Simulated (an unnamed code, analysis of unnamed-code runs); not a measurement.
# Formation energy and levels of the vacancy V_P in AlP (F-43m)

Wanted: the transition levels of a vacancy in AlP (F-43m), from a cell of 64 host atoms with 1 P taken out.

Program: the unnamed code. Level of theory: place-levels on PBE runs: charge-transition levels and formation energies with image-charge correction and potential alignment at the atomic sites. Results are calculated unless marked as measured.

### Step 1. Starting point

The cell holds 63 atoms: 32 Al and 31 P. Its edges and angles: a = 11.014 Å, b = 11.014 Å, c = 11.014 Å, α = 90.0°, β = 90.0°, γ = 90.0°. It derives from AlP (space group F-43m). Nearest the centre at fractional (0.375, 0.375, 0.375): Al11 at 2.38 Å, Al18 at 2.38 Å, Al56 at 2.38 Å, Al33 at 2.38 Å, P13 at 3.89 Å, P14 at 3.89 Å, P5 at 3.89 Å, P6 at 3.89 Å.

Structure file:

```xyz
63
Lattice="11.0145 0.0000 0.0000 0.0000 0.0000 -11.0145 0.0000 11.0145 0.0000" Properties=species:S:1:pos:R:3 pbc="T T T"
Al    0.0000    0.0000    0.0000
Al    0.0000    2.7536   -2.7536
Al    2.7536    2.7536    0.0000
Al    2.7536    0.0000   -2.7536
P     1.3768    4.1304   -1.3768
P     1.3768    1.3768   -4.1304
P     4.1304    1.3768   -1.3768
Al    0.0000    5.5072    0.0000
Al    0.0000    8.2608   -2.7536
Al    2.7536    8.2608    0.0000
Al    2.7536    5.5072   -2.7536
P     1.3768    9.6376   -1.3768
P     1.3768    6.8840   -4.1304
P     4.1304    6.8840   -1.3768
P     4.1304    9.6376   -4.1304
Al    0.0000    0.0000   -5.5072
Al    0.0000    2.7536   -8.2608
Al    2.7536    2.7536   -5.5072
Al    2.7536    0.0000   -8.2608
P     1.3768    4.1304   -6.8840
P     1.3768    1.3768   -9.6376
P     4.1304    1.3768   -6.8840
P     4.1304    4.1304   -9.6376
Al    0.0000    5.5072   -5.5072
Al    0.0000    8.2608   -8.2608
Al    2.7536    8.2608   -5.5072
Al    2.7536    5.5072   -8.2608
P     1.3768    9.6376   -6.8840
P     1.3768    6.8840   -9.6376
P     4.1304    6.8840   -6.8840
P     4.1304    9.6376   -9.6376
Al    5.5072    0.0000    0.0000
Al    5.5072    2.7536   -2.7536
Al    8.2608    2.7536    0.0000
Al    8.2608    0.0000   -2.7536
P     6.8840    4.1304   -1.3768
P     6.8840    1.3768   -4.1304
P     9.6376    1.3768   -1.3768
P     9.6376    4.1304   -4.1304
Al    5.5072    5.5072    0.0000
Al    5.5072    8.2608   -2.7536
Al    8.2608    8.2608    0.0000
Al    8.2608    5.5072   -2.7536
P     6.8840    9.6376   -1.3768
P     6.8840    6.8840   -4.1304
P     9.6376    6.8840   -1.3768
P     9.6376    9.6376   -4.1304
Al    5.5072    0.0000   -5.5072
Al    5.5072    2.7536   -8.2608
Al    8.2608    2.7536   -5.5072
Al    8.2608    0.0000   -8.2608
P     6.8840    4.1304   -6.8840
P     6.8840    1.3768   -9.6376
P     9.6376    1.3768   -6.8840
P     9.6376    4.1304   -9.6376
Al    5.5072    5.5072   -5.5072
Al    5.5072    8.2608   -8.2608
Al    8.2608    8.2608   -5.5072
Al    8.2608    5.5072   -8.2608
P     6.8840    9.6376   -6.8840
P     6.8840    6.8840   -9.6376
P     9.6376    6.8840   -6.8840
P     9.6376    9.6376   -9.6376
```

The host's dielectric constants go in as inputs: 8.12 for the electrons alone, 10.38 with the ions, from a response run on this crystal (DFPT, PBE) at that run's own cell.

The cell's shortest repeat is 11.0 Å.

### Step 2. The runs of each charge state

Levels follow from differences of total energies between charge states, each relaxed by itself.

Each atom starts 0.05 Å or so off its site in a random direction: a symmetric start keeps its symmetry, and would miss off-centre moves and Jahn–Teller distortions. Forces are taken at the zone centre alone. The cell holds 1 electron fewer than the neutral one, with a uniform background that keeps it neutral on the whole.

One of the inputs; charge, spin and start change from state to state.

File qp1.relax_smeared/input.yaml:

```yaml
crystal:
  lattice:
    - [5.50722538, 0.0, 0.0]
    - [0.0, 0.0, -5.50722538]
    - [0.0, 5.50722538, 0.0]
  atoms:
    - { symbol: Al, position: [0.0, 0.0, 0.0] }
    - { symbol: Al, position: [0.0, 0.5, 0.5] }
    - { symbol: Al, position: [0.5, 0.0, 0.5] }
    - { symbol: Al, position: [0.5, 0.5, 0.0] }
    - { symbol: P, position: [0.25, 0.25, 0.75] }
    - { symbol: P, position: [0.25, 0.75, 0.25] }
    - { symbol: P, position: [0.75, 0.25, 0.25] }
    - { symbol: P, position: [0.75, 0.75, 0.75] }
  supercell: [2, 2, 2]
  defects: [{ vacancy: 7 }]
total_charge: 1
basis:
  ecutwfc: 420
  xc_grid: 2
hamiltonian:
  xc: pbe
kpoints:
  mp_grid: { grid: [1, 1, 1] }
scf:
  occupations: { method: fermi_dirac, width: 0.01 }
  max_iter: 80
output:
  forces: true
  charged_corrections: { epsilon: 8.12, static_epsilon: 10.38 }
relax:
  f_tol: 0.01
  max_steps: 80
  random_displacement: { amplitude: 0.05, seed: 7 }
checkpoint:
  write: "../qp1.relax_smeared.run"
  compress: false
  write_wavefunctions: true
  write_every: 100000
```

Command:

```
> dft run input.yaml --threads 4 --pin off --max-ram 7536MiB --backend cpu --events-out ev --progress --plain --runs-dir out
```

The run of this state that the levels use, under PBE:

File qp1.point/input.yaml:

```yaml
crystal:
  checkpoint: "../qp1.relax_smeared.run"
  host: checkpoint
total_charge: 1
basis:
  ecutwfc: 420
  xc_grid: 2
hamiltonian:
  xc: pbe
kpoints:
  mp_grid: { grid: [1, 1, 1] }
scf:
  occupations: { method: fermi_dirac, width: 0.01 }
  max_iter: 80
output:
  forces: true
  eigenvalues: true
  charged_corrections:
    epsilon: 8.12
    static_epsilon: 10.38
    defect_position: [0.375, 0.375, 0.375]
  eigenstates: { localisation: true }
  populations: true
  band_densities: [{ bands: [v1, v1] }, { bands: [c1, c1] }]
  write_density: true
  write_potential: true
  volumetric_format: npy
checkpoint:
  read: "../qp1.relax_smeared.run"
  write: "../qp1.point.run"
  compress: false
  write_wavefunctions: false
  write_every: 100000
```

Relaxations under PBE at the zone centre alone; times on 4 threads of Intel Xeon Platinum 8488C (Sapphire Rapids), shared host:

| charge | moment (μB) | occupations | outcome | steps | largest displacement against the far atoms (Å) | time |
| --- | --- | --- | --- | --- | --- | --- |
| +1 | 0 | fermi-dirac | converged | 5 | 0.03 | 31 s |
| 0 | 1 | fermi-dirac | converged | 5 | 0.03 | 56 s |

Single points under PBE at the zone centre alone; times on 4 threads of Intel Xeon Platinum 8488C (Sapphire Rapids), shared host:

| charge | moment (μB) | occupations | outcome | time |
| --- | --- | --- | --- | --- |
| +1 | 0 | fermi-dirac | converged | 12 s |
| 0 | 1 | fermi-dirac | converged | 16 s |

Distances (Å) from the ideal centre to the nearest atoms after relaxation with PBE:

```csv
charge,moment (μB),1.,2.,3.,4.,5.,6.
0,1,Al 2.35,Al 2.37,Al 2.37,Al 2.38,P 3.86,P 3.86
+1,0,Al 2.37,Al 2.38,Al 2.38,Al 2.38,P 3.86,P 3.86
```

### Step 3. Levels against the band edges, PBE

A charged cell interacts with its images and the background, and its potential has another zero than the host's. place-levels removes the first by a point-charge model, screened by the static dielectric constant since the ions have relaxed around the charge, and the second by comparing potentials at atoms far from the defect.

The host is a run of the defect-free crystal in the same cutoffs, grids and k-points, so that basis and sampling errors cancel in part in the differences. Its band edges come from a run of the primitive cell that searches the zone for them. Chemical potentials are energies per atom of P (black phosphorus), run with the same functional and cutoff.

File levels.point.yaml:

```yaml
host:
  run: host.point.run
  levels_from: { run: edges.point.run }
states: [qp1.point.run, q0_M1.point.run]
geometry_from:
  qp1.point.run: qp1.relax_smeared.run
  q0_M1.point.run: q0_M1.relax_smeared.run
chemical_potentials:
  P:
    energy: -755.673589
    dataset: <sha256 of the dataset>
epsilon: 8.12
static_epsilon: 10.38
vertical:
  - { from: qp1.point.run, to: qp1.point_neutral.run }
```

Command:

```
> dft place-levels levels.point.yaml -- --threads 4 --pin off --max-ram 7536MiB
```

Numbers of over 12 decimals in the logs are rounded to 6 here.

Output:

```text
[... repeated set-up lines and file paths are left out, and long positions are rounded to six places ...]
(+1/0) 1.488 eV above the valence edge, 0.144 eV under the conduction edge
formation energy of charge +1: +2.198 eV with the Fermi level at the valence edge
formation energy of charge 0: +3.685 eV with the Fermi level at the valence edge
vertical +1 to 0: no energy, since no alignment is typed
  the change from vertical[0].from (qp1.point.run) to vertical[0].to (qp1.point_neutral.run): by its potential at epsilon 8.12 it stands at 0.875 0.874 0.874, with an rms radius of about 8.3 Å (4.8 4.8 4.8 Å across the planes of the cell's vectors); [...]
  edges by pbe of host.levels_from (edges.point.run), its mesh sampled to repeats of 35.05 Å (the valence edge -0.040 eV and the conduction edge -0.013 eV from those of the host's own run), gap 1.632 eV; the host is sampled to repeats of 11.01 Å
  the defect's cells are sampled to repeats of 11.01 Å, like sampling
  charge +1: -40665.9414 eV with its correction of -0.007 eV, at epsilon 10.38, aligned at sites: -0.1856 eV, mean over 35 atomic sites at or beyond 5.51 Å from the defect at [0.3750, 0.3750, 0.3750], with +0.000000 for the charge's moments and without [...]
  charge 0: +0.000 eV for its dipole among its images, +0.000 omitted
  of states[0] (qp1.point.run): it parts from the run at its places by a charge that spreads by about 4.8 Å along one vector (1.9 Å or more is wide), by its potential at epsilon 8.12, taken for that of held ions (one typed too small widens it), where the cell [...]
  of states[1] (q0_M1.point.run): its only k-point is the zone centre, where a defect's energies can be off by tenths of an eV or more: see "From the zone centre to a mesh" in the quickstart; [...]
  of vertical[0].from (qp1.point.run): its only k-point is the zone centre, where a defect's energies can be off by tenths of an eV or more: see "From the zone centre to a mesh" in the quickstart; [...]
  vertical[0].to (qp1.point_neutral.run): levels filled in part (TS 0.014 eV): its energy is of no whole electron's
  of vertical[0].to (qp1.point_neutral.run): its only k-point is the zone centre, where a defect's energies can be off by tenths of an eV or more: see "From the zone centre to a mesh" in the quickstart
```

It took 0.21 s on 4 threads of Intel Xeon Platinum 8488C (Sapphire Rapids), shared host.

Levels between the charges placed, in eV above the valence top:

|  | gap (eV) | (+1/0) |
| --- | --- | --- |
| PBE | 1.63 | 1.49 |

Corrections by state:

| charge | moment (μB) | image terms and alignment (eV) | band filling (eV) | ε used | over the lowest of its charge, as the program ranks them, band filling apart (eV) |
| --- | --- | --- | --- | --- | --- |
| +1 | 0.0 | -0.007 | - | 10.38 | 0.000 |
| 0 | 1.0 | 0.000 | - | - | 0.000 |

The charged structures listed were also run neutral, and place-levels reads from each pair, by the potential or the spins, how wide the charge is by which they differ; that can be the carrier of either run.

```
charge  rms radius (Å)  spread where it is widest against the cell (Å)  wide from (Å)  reading
    +1             8.3                                            4.80           1.91     wide
```

The neutral runs of these pairs need not share the spin of the lowest neutral state, and very wide values only mean spread over the cell.

From the program's caveats on the states, each cut to its opening words:

- charge +1: it parts from the run at its places by a charge that spreads by about 4.8 Å along one vector (1.9 Å or more is wide), by its potential at epsilon 8.12, taken [...]
- charge +1, 0 (1 μB): its only k-point is the zone centre, where a defect's energies can be off by tenths of an eV or more
- charge 0 (1 μB): its displacements don't fall off away from the defect: farther atoms stand 0.015 Å off the host's places
- charge 0 (1 μB): flagged: stability check not made

The host's formation energy from the elements is -0.631 eV per atom; it sets how far the chemical potentials can move.

Limit set by the element alone; other compounds of these elements are not counted. Chemical potentials from the elements' reference states: Al 0.00 eV, P -1.26 eV. Formation energy by charge state (Al-rich; gap 1.63 eV):

| charge | at valence top (eV) | at conduction bottom (eV) | correction included (eV) |
| --- | --- | --- | --- |
| +1 | 0.94 | 2.57 | -0.01 |
| 0 | 2.42 | 2.42 | 0.00 |

(Fermi level (eV), lowest formation energy (eV)): (0.00, 0.94), (0.15, 1.08), (0.30, 1.23), (0.44, 1.38), (0.59, 1.53), (0.74, 1.68), (0.89, 1.83), (1.04, 1.97), (1.19, 2.12), (1.34, 2.27), (1.48, 2.42), (1.63, 2.42)

Limit set by the element alone; other compounds of these elements are not counted. Chemical potentials from the elements' reference states: P 0.00 eV, Al -1.26 eV. Formation energies (P-rich), with the Fermi level at the valence top and at the conduction bottom (gap 1.63 eV):

| charge | at valence top (eV) | at conduction bottom (eV) | correction included (eV) |
| --- | --- | --- | --- |
| +1 | 2.20 | 3.83 | -0.01 |
| 0 | 3.69 | 3.69 | 0.00 |

(Fermi level (eV), lowest formation energy (eV)): (0.00, 2.20), (0.15, 2.35), (0.30, 2.49), (0.44, 2.64), (0.59, 2.79), (0.74, 2.94), (0.89, 3.09), (1.04, 3.24), (1.19, 3.38), (1.34, 3.53), (1.48, 3.68), (1.63, 3.69)

### Step 4. What came out

| Property | Result |
| --- | --- |
| gap of the host | 1.63 eV (PBE) |
| level (plus 1/0) | 1.49 eV above the valence top |
| lowest of the charges placed, just above the valence top (0.02 eV) | +1 |
| lowest of the charges placed, just below the conduction bottom (0.02 eV) | 0 |
| lowest formation energy at mid-gap of the charges run, Al-rich | 1.75 eV |
| lowest formation energy at mid-gap of the charges run, P-rich | 3.01 eV |

In words: Of the charges placed (0 and +1), the lowest changes at 1.49 eV (+1/0) above the valence top, in a gap of 1.63 eV. (+1/0) lies 0.14 eV from a band edge, less than the doubt on such levels. Charges above +1 and below 0 were not placed, so these runs say nothing of levels that involve them. States placed: +1 at 0 μB; 0 at 1 μB. Other spin states or structures, where not listed, weren't placed. At these k-points the host's energy lies 0.050 eV an atom over its dense-mesh value, so formation energies, which change the electron count of bands, can be off by tenths of an eV. What this leaves open: sampling at the zone centre alone can move energies of charged and open-shell states by tenths of an eV or more in cells of this size; PBE makes the gap too small and tends to spread out bound carriers.

[Logs are printed without paths, hosts, clocks, repeated set-up lines and the standing remarks that a program may print on its own settings, such as how far it seeks lower states.]

[Hosts, paths, dates, database ids (printed as entryN), source tags and the programs' standing remarks are cut or masked in the printed files.]

[Where a table of states has a column of steps, it counts the stored structures, which are thinned; the runs took as many ionic steps or more.]

[A defect's name tells the site on which it was built; relaxed atoms can leave that site.]

[For some hosts the program warned that the k-mesh of the response run may be too coarse for force constants and the static dielectric constant; such warnings are not shown here.]
